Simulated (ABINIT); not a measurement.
# Beyond one shot: Li2HN (R3m), part 3 of 3

Wanted: G0W0 and self-consistent gaps of Li2HN (R3m), with the cost of the cycles.

ABINIT 10.8.3; PBEsol and many-body steps on it, plane waves. Known limits of the many-body steps: not at the basis limit; coarse k mesh.

So far. Step 10 (evGW, cycle 1): Against G0W0 in ABINIT (4×4×4 mesh, 37 bands, screening to 106.1 eV, Godby-Needs plasmon pole), the gap moves by +0.812 eV. Step 13 (evGW, cycle 2): Against the cycle before, the gap moves by +0.087 eV.

**14. Screening, 4×4×4 mesh, 37 bands, screening to 106.1 eV**

This step: RPA screening on PBEsol, plane waves, norm-conserving pseudopotentials.

Input file run.abi:

```
acell 3*1.0 Angstrom
rprim 
  1.801550854310 1.040125870694 3.032341226900
  -1.801550854310 1.040125870694 3.032341226900
  0.000000000000 -2.080251741389 3.032341226900
ntypat 3
znucl 3 1 7
natom 4
typat 1 1 2 3
xred 
  0.282210000000 0.282210000000 0.282210000000
  0.747246000000 0.747246000000 0.747246000000
  0.088517000000 0.088517000000 0.088517000000
  0.975026000000 0.975026000000 0.975026000000
pp_dirpath "pseudos"
pseudos "Li.upf, H.upf, N.upf"
ecut 36
ngkpt 4 4 4
nshiftk 1
shiftk 0 0 0
kptopt 1
chksymbreak 0
istwfk *1
occopt 1
irdwfk 1
optdriver 3
nband 37
ecuteps 3.9
inclvkb 2
awtr 1
symchi 1
gwcalctyp 10
mbpt_sciss 2.816 eV
nqptdm 1
qptdm 
  0 0 0
indata_prefix "in"
outdata_prefix "out"
tmpdata_prefix "tmp"
```

The run is started by

```
$ OMP_NUM_THREADS=1 mpirun -n 4 abinit run.abi > log
```

Numbers of over 12 decimals in the logs are rounded to 6 here.

What it wrote:

```text
.Version 10.8.3 of ABINIT. v10.8.2 released Aug 2026.

 Symmetries : space group R3 m (#160); Bravais hR (rhombohedral)
[... echo of the input left out ...]
== DATASET  1 ==================================================================
-   mpi_nproc: 4, omp_nthreads: 1 (-1 if OMP is not activated)

--- !DatasetInfo
iteration_state: {dtset: 1, }
dimensions: {natom: 4, nkpt: 13, mband: 37, nsppol: 1, nspinor: 1, nspden: 1, mpw: 2393, }
cutoff_energies: {ecut:  36.0, pawecutdg:  -1.0, }
[...]
[... chi0 elements left out ...]
 For q-point:  0.000010 0.000020 0.000030
  dielectric constant =   2.9107
  dielectric constant without local fields =   3.2266

  Average fulfillment of the sum rule on Im[epsilon] for q-point    1 :     56.28  [%]
[... wings left out ...]
== END DATASET(S) ==============================================================
================================================================================

 -outvars: echo values of variables after computation  --------
           etotal      0.0000000000E+00
            nband          37
             nkpt          13
          spgroup         160
 [... the other variables as echoed above ...]

 Calculation completed.
```

Elapsed: 2.2 s, on 4 MPI ranks of Arm Neoverse V2, shared host; peak memory 0.12 GiB; 8.3 s of CPU time.

Numbers from this step:

| Property | Result |
| --- | --- |
| ε∞ with local fields, on this mesh, along the program's q direction | 2.911 |
| the same without local fields | 3.227 |
| plasma frequency | 22.03 eV |
| plane waves in the screening matrix | 71 |

This screening uses the functional's bands under a rigid shift, the mean opening of the cycle before.

**15. Screening, 4×4×4 mesh, 37 bands, screening to 106.1 eV**

This step: RPA screening on PBEsol from quasiparticle energies, plane waves, norm-conserving pseudopotentials.

run.abi: that of step 14 with these lines changed.

```diff
@@ -31,7 +31,18 @@
 symchi 1
+irdqps 1
 gwcalctyp 10
-mbpt_sciss 2.816 eV
-nqptdm 1
+nqptdm 12
 qptdm 
-  0 0 0
+  0.2500000000 0.0000000000 0.0000000000
+  0.5000000000 0.0000000000 0.0000000000
+  0.2500000000 0.2500000000 0.0000000000
+  0.5000000000 0.2500000000 0.0000000000
+  -0.2500000000 0.2500000000 0.0000000000
+  0.5000000000 0.5000000000 0.0000000000
+  0.2500000000 0.2500000000 0.2500000000
+  0.5000000000 0.2500000000 0.2500000000
+  -0.2500000000 0.2500000000 0.2500000000
+  0.5000000000 0.5000000000 0.2500000000
+  -0.2500000000 0.5000000000 0.2500000000
+  0.5000000000 0.5000000000 0.5000000000
 indata_prefix "in"
```

Input file mrgscr.stdin:

```
2
merged
q0_SCR
out_SCR
1
```

The run is started by

```
$ OMP_NUM_THREADS=1 mpirun -n 4 abinit run.abi > log; mrgscr < mrgscr.stdin
```

What it wrote:

```text
.Version 10.8.3 of ABINIT. v10.8.2 released Aug 2026.

 Symmetries : space group R3 m (#160); Bravais hR (rhombohedral)
[... echo of the input left out ...]
== DATASET  1 ==================================================================
-   mpi_nproc: 4, omp_nthreads: 1 (-1 if OMP is not activated)

--- !DatasetInfo
iteration_state: {dtset: 1, }
dimensions: {natom: 4, nkpt: 13, mband: 37, nsppol: 1, nspinor: 1, nspden: 1, mpw: 2393, }
cutoff_energies: {ecut:  36.0, pawecutdg:  -1.0, }
[...]
q-point number  1        q = ( 0.250000, 0.000000, 0.000000) [r.l.u.]
--------------------------------------------------------------------------------
[... chi0 elements left out ...]
  Average fulfillment of the sum rule on Im[epsilon] for q-point    2 :     80.41  [%]

--------------------------------------------------------------------------------
  q-point number  2        q = ( 0.500000, 0.000000, 0.000000) [r.l.u.]
--------------------------------------------------------------------------------
[... chi0 elements left out ...]
  Average fulfillment of the sum rule on Im[epsilon] for q-point    3 :     70.83  [%]

 [... 10 further q-points ...]
```

Wall time 4.7 s (4 MPI ranks); peak memory 0.49 GiB.

Numbers from this step:

* plasma frequency: 22.03 eV
* plane waves in the screening matrix: 71

This screening reads the quasiparticle levels of the cycle before.

**16. evGW, cycle 3**

This step: evGW on PBEsol, plane waves, norm-conserving pseudopotentials.

run.abi: that of step 15 with these lines changed.

```diff
@@ -25,12 +25,10 @@
 irdwfk 1
-optdriver 3
+optdriver 4
 nband 37
-ecuteps 3.9
-inclvkb 2
-awtr 1
-symchi 1
-irdqps 1
 gwcalctyp 10
-nqptdm 12
-qptdm 
+ecutsigx 36
+symsigma 1
+nkptgw 13
+kptgw 
+  0.0000000000 0.0000000000 0.0000000000
   0.2500000000 0.0000000000 0.0000000000
@@ -47,2 +45,20 @@
   0.5000000000 0.5000000000 0.5000000000
+bdgw 
+  1 10
+  1 10
+  1 10
+  1 10
+  1 10
+  1 10
+  1 10
+  1 10
+  1 10
+  1 10
+  1 10
+  1 10
+  1 10
+ecuteps 3.9
+irdscr 1
+ppmodel 1
+irdqps 1
 indata_prefix "in"
```

The run is started by

```
$ OMP_NUM_THREADS=1 mpirun -n 4 abinit run.abi > log
```

What it wrote:

```text
.Version 10.8.3 of ABINIT. v10.8.2 released Aug 2026.

 Symmetries : space group R3 m (#160); Bravais hR (rhombohedral)
[... echo of the input left out ...]
== DATASET  1 ==================================================================
-   mpi_nproc: 4, omp_nthreads: 1 (-1 if OMP is not activated)

--- !DatasetInfo
iteration_state: {dtset: 1, }
dimensions: {natom: 4, nkpt: 13, mband: 37, nsppol: 1, nspinor: 1, nspden: 1, mpw: 2393, }
cutoff_energies: {ecut:  36.0, pawecutdg:  -1.0, }
[...]
.  kptgw no:  3; Maximum DeltaE = (  -0.015  -0.000) for band index:  1
[...]
.  kptgw no: 12; Maximum DeltaE = (  -0.033   0.001) for band index:  3
.  kptgw no: 13; Maximum DeltaE = (  -0.014   0.000) for band index:  2

== END DATASET(S) ==============================================================
================================================================================

 -outvars: echo values of variables after computation  --------
           etotal      0.0000000000E+00
            nband          37
             nkpt          13
          spgroup         160
 [... the other variables as echoed above ...]

 Calculation completed.
```

Run time: 18 s. Hardware: 4 MPI ranks; peak memory 0.95 GiB.

This step gave:

- quasiparticle gap on the mesh: 4.827 eV
- gap of the density functional on the mesh: 2.408 eV
- k of the valence top: 0, 0, 0
- k of the conduction bottom: 0, 0, 0
- least direct quasiparticle gap on the computed points: 4.827 eV

Against the cycle before, the gap moves by +0.014 eV.

**17. Screening, 4×4×4 mesh, 37 bands, screening to 106.1 eV**

This step: RPA screening on PBEsol, plane waves, norm-conserving pseudopotentials.

Input file run.abi:

```
acell 3*1.0 Angstrom
rprim 
  1.801550854310 1.040125870694 3.032341226900
  -1.801550854310 1.040125870694 3.032341226900
  0.000000000000 -2.080251741389 3.032341226900
ntypat 3
znucl 3 1 7
natom 4
typat 1 1 2 3
xred 
  0.282210000000 0.282210000000 0.282210000000
  0.747246000000 0.747246000000 0.747246000000
  0.088517000000 0.088517000000 0.088517000000
  0.975026000000 0.975026000000 0.975026000000
pp_dirpath "pseudos"
pseudos "Li.upf, H.upf, N.upf"
ecut 36
ngkpt 4 4 4
nshiftk 1
shiftk 0 0 0
kptopt 1
chksymbreak 0
istwfk *1
occopt 1
irdwfk 1
optdriver 3
nband 37
ecuteps 3.9
inclvkb 2
awtr 1
symchi 1
gwcalctyp 10
mbpt_sciss 2.831 eV
nqptdm 1
qptdm 
  0 0 0
indata_prefix "in"
outdata_prefix "out"
tmpdata_prefix "tmp"
```

What it wrote:

```text
.Version 10.8.3 of ABINIT. v10.8.2 released Aug 2026.

 Symmetries : space group R3 m (#160); Bravais hR (rhombohedral)
[... echo of the input left out ...]
== DATASET  1 ==================================================================
-   mpi_nproc: 4, omp_nthreads: 1 (-1 if OMP is not activated)

--- !DatasetInfo
iteration_state: {dtset: 1, }
dimensions: {natom: 4, nkpt: 13, mband: 37, nsppol: 1, nspinor: 1, nspden: 1, mpw: 2393, }
cutoff_energies: {ecut:  36.0, pawecutdg:  -1.0, }
[...]
[... chi0 elements left out ...]
 For q-point:  0.000010 0.000020 0.000030
  dielectric constant =   2.9081
  dielectric constant without local fields =   3.2233

  Average fulfillment of the sum rule on Im[epsilon] for q-point    1 :     56.30  [%]
[... wings left out ...]
== END DATASET(S) ==============================================================
================================================================================

 -outvars: echo values of variables after computation  --------
           etotal      0.0000000000E+00
            nband          37
             nkpt          13
          spgroup         160
 [... the other variables as echoed above ...]

 Calculation completed.
```

The job ended after 2.2 s (4 MPI ranks; peak memory 0.12 GiB).

Numbers from this step:

| Item | Value |
| --- | --- |
| ε∞ with local fields, on this mesh, along the program's q direction | 2.908 |
| the same without local fields | 3.223 |
| plasma frequency | 22.03 eV |
| plane waves in the screening matrix | 71 |

This screening uses the functional's bands under a rigid shift, the mean opening of the cycle before.

**18. Screening, 4×4×4 mesh, 37 bands, screening to 106.1 eV**

This step: RPA screening on PBEsol from quasiparticle energies, plane waves, norm-conserving pseudopotentials.

run.abi: that of step 17 with these lines changed.

```diff
@@ -31,7 +31,18 @@
 symchi 1
+irdqps 1
 gwcalctyp 10
-mbpt_sciss 2.831 eV
-nqptdm 1
+nqptdm 12
 qptdm 
-  0 0 0
+  0.2500000000 0.0000000000 0.0000000000
+  0.5000000000 0.0000000000 0.0000000000
+  0.2500000000 0.2500000000 0.0000000000
+  0.5000000000 0.2500000000 0.0000000000
+  -0.2500000000 0.2500000000 0.0000000000
+  0.5000000000 0.5000000000 0.0000000000
+  0.2500000000 0.2500000000 0.2500000000
+  0.5000000000 0.2500000000 0.2500000000
+  -0.2500000000 0.2500000000 0.2500000000
+  0.5000000000 0.5000000000 0.2500000000
+  -0.2500000000 0.5000000000 0.2500000000
+  0.5000000000 0.5000000000 0.5000000000
 indata_prefix "in"
```

mrgscr.stdin is that of step 15.

The run is started by

```
$ OMP_NUM_THREADS=1 mpirun -n 4 abinit run.abi > log; mrgscr < mrgscr.stdin
```

What it wrote:

```text
.Version 10.8.3 of ABINIT. v10.8.2 released Aug 2026.

 Symmetries : space group R3 m (#160); Bravais hR (rhombohedral)
[... echo of the input left out ...]
== DATASET  1 ==================================================================
-   mpi_nproc: 4, omp_nthreads: 1 (-1 if OMP is not activated)

--- !DatasetInfo
iteration_state: {dtset: 1, }
dimensions: {natom: 4, nkpt: 13, mband: 37, nsppol: 1, nspinor: 1, nspden: 1, mpw: 2393, }
cutoff_energies: {ecut:  36.0, pawecutdg:  -1.0, }
[...]
q-point number  1        q = ( 0.250000, 0.000000, 0.000000) [r.l.u.]
--------------------------------------------------------------------------------
[... chi0 elements left out ...]
  Average fulfillment of the sum rule on Im[epsilon] for q-point    2 :     80.46  [%]

--------------------------------------------------------------------------------
  q-point number  2        q = ( 0.500000, 0.000000, 0.000000) [r.l.u.]
--------------------------------------------------------------------------------
[... chi0 elements left out ...]
  Average fulfillment of the sum rule on Im[epsilon] for q-point    3 :     70.87  [%]

 [... 10 further q-points ...]
```

Run time: 4.7 s. Hardware: 4 MPI ranks; peak memory 0.49 GiB; 18 s of CPU time.

Numbers from this step:

| Item | Value |
| --- | --- |
| plasma frequency | 22.03 eV |
| plane waves in the screening matrix | 71 |

This screening reads the quasiparticle levels of the cycle before.

**19. evGW, cycle 4**

This step: evGW on PBEsol, plane waves, norm-conserving pseudopotentials.

run.abi: that of step 18 with these lines changed.

```diff
@@ -25,12 +25,10 @@
 irdwfk 1
-optdriver 3
+optdriver 4
 nband 37
-ecuteps 3.9
-inclvkb 2
-awtr 1
-symchi 1
-irdqps 1
 gwcalctyp 10
-nqptdm 12
-qptdm 
+ecutsigx 36
+symsigma 1
+nkptgw 13
+kptgw 
+  0.0000000000 0.0000000000 0.0000000000
   0.2500000000 0.0000000000 0.0000000000
@@ -47,2 +45,20 @@
   0.5000000000 0.5000000000 0.5000000000
+bdgw 
+  1 10
+  1 10
+  1 10
+  1 10
+  1 10
+  1 10
+  1 10
+  1 10
+  1 10
+  1 10
+  1 10
+  1 10
+  1 10
+ecuteps 3.9
+irdscr 1
+ppmodel 1
+irdqps 1
 indata_prefix "in"
```

The run is started by

```
$ OMP_NUM_THREADS=1 mpirun -n 4 abinit run.abi > log
```

What it wrote:

```text
.Version 10.8.3 of ABINIT. v10.8.2 released Aug 2026.

 Symmetries : space group R3 m (#160); Bravais hR (rhombohedral)
[... echo of the input left out ...]
== DATASET  1 ==================================================================
-   mpi_nproc: 4, omp_nthreads: 1 (-1 if OMP is not activated)

--- !DatasetInfo
iteration_state: {dtset: 1, }
dimensions: {natom: 4, nkpt: 13, mband: 37, nsppol: 1, nspinor: 1, nspden: 1, mpw: 2393, }
cutoff_energies: {ecut:  36.0, pawecutdg:  -1.0, }
[...]
.  kptgw no:  3; Maximum DeltaE = (  -0.012   0.001) for band index:  3
[...]
.  kptgw no: 12; Maximum DeltaE = (   0.009   0.002) for band index:  3
.  kptgw no: 13; Maximum DeltaE = (  -0.001  -0.017) for band index:  3

== END DATASET(S) ==============================================================
================================================================================

 -outvars: echo values of variables after computation  --------
           etotal      0.0000000000E+00
            nband          37
             nkpt          13
          spgroup         160
 [... the other variables as echoed above ...]

 Calculation completed.
```

Wall time 18 s (4 MPI ranks); peak memory 0.95 GiB; 72 s of CPU time.

This step gave:

```yaml
quasiparticle_gap_on_the_mesh: 4.828 eV
gap_of_the_density_functional_on_the_mesh: 2.408 eV
k_of_the_valence_top: 0, 0, 0
k_of_the_conduction_bottom: 0, 0, 0
least_direct_quasiparticle_gap_on_the_computed_points: 4.828 eV
```

Against the cycle before, the gap moves by +0.001 eV.

**20. Side by side**

Times are wall times on 4 MPI ranks of Arm Neoverse V2, shared host, good to a factor of about two. A run's time includes the screening step that it read.

```
           run   mesh  bands  screening cutoff (eV)  DFT gap (eV)  gap on the mesh (eV)  direct (eV)  ε∞ used   time
          G0W0  4×4×4     37                  106.1         2.408                 3.914        3.914     3.63  7.1 s
evGW0, cycle 1  4×4×4     37                  106.1         2.408                 4.286        4.286     3.63   23 s
evGW0, cycle 2  4×4×4     37                  106.1         2.408                 4.207        4.207     3.63   23 s
evGW0, cycle 3  4×4×4     37                  106.1         2.408                 4.202        4.202     3.63   23 s
 evGW, cycle 1  4×4×4     37                  106.1         2.408                 4.726        4.726     3.04   25 s
 evGW, cycle 2  4×4×4     37                  106.1         2.408                 4.813        4.813     2.93   25 s
 evGW, cycle 3  4×4×4     37                  106.1         2.408                 4.827        4.827     2.91   25 s
 evGW, cycle 4  4×4×4     37                  106.1         2.408                 4.828        4.828     2.91   25 s
```

**21. Outcome**

| Property | Result |
| --- | --- |
| G0W0 | 3.914 eV |
| evGW0, cycle 1 | 4.286 eV |
| evGW0, cycle 2 | 4.207 eV |
| evGW0, cycle 3 | 4.202 eV |
| evGW, cycle 1 | 4.726 eV |
| evGW, cycle 2 | 4.813 eV |
| evGW, cycle 3 | 4.827 eV |
| evGW, cycle 4 | 4.828 eV |
| known limits | not at the basis limit; coarse k mesh |

In words: Only the bands that the input lists are updated; the others, empty or deep, keep the functional's energies or take a rigid shift. The evGW loop starts from the last levels of evGW0, so its cycles and time come on top of those. evGW0 ends at 4.20 eV, +0.29 eV from G0W0, after 3 cycles that took 54 s beside the first screening; the last moved the gap by 0.005 eV. evGW ends at 4.83 eV, +0.91 eV from G0W0, after 4 cycles that took 100 s beside the first screening; the last moved the gap by 0.001 eV. The first cycle of evGW0 takes the full correction, without the factor Z, so it overshoots the one-shot value. Bands and cutoff are finite, so the gap is not at the basis limit. The miss can reach some tenths of an eV and take either sign; the mesh is an error of its own. The 4×4×4 mesh is coarse for this cell, which bears on the long-range parts of exchange and screening. In the updated screening the q = 0 part is built from Kohn-Sham bands under a rigid shift, the other q from the quasiparticle levels.

[Paths, hosts, dates, memory and timing lines, banners, echoed tables and standing remarks are left out of the program output.]

[Logs are printed without paths, hosts, clocks, repeated set-up lines and the standing remarks that a program may print on its own settings, such as how far it seeks lower states.]

[Runs of the session that timed out or met a known fault of the program may be left out.]

[Hosts, paths, dates, database ids (printed as entryN), source tags and the programs' standing remarks are cut or masked in the printed files.]

[G0W0 gaps are taken among the corrected bands and points alone; a level outside them can change the order at an edge.]

[Where the unnamed code stands beside ABINIT at settings called matched, ABINIT's density can come from a denser mesh and the files from another edition; pairs whose starting gaps differed by over 0.03 eV were left out, so agreement reads better than it is.]
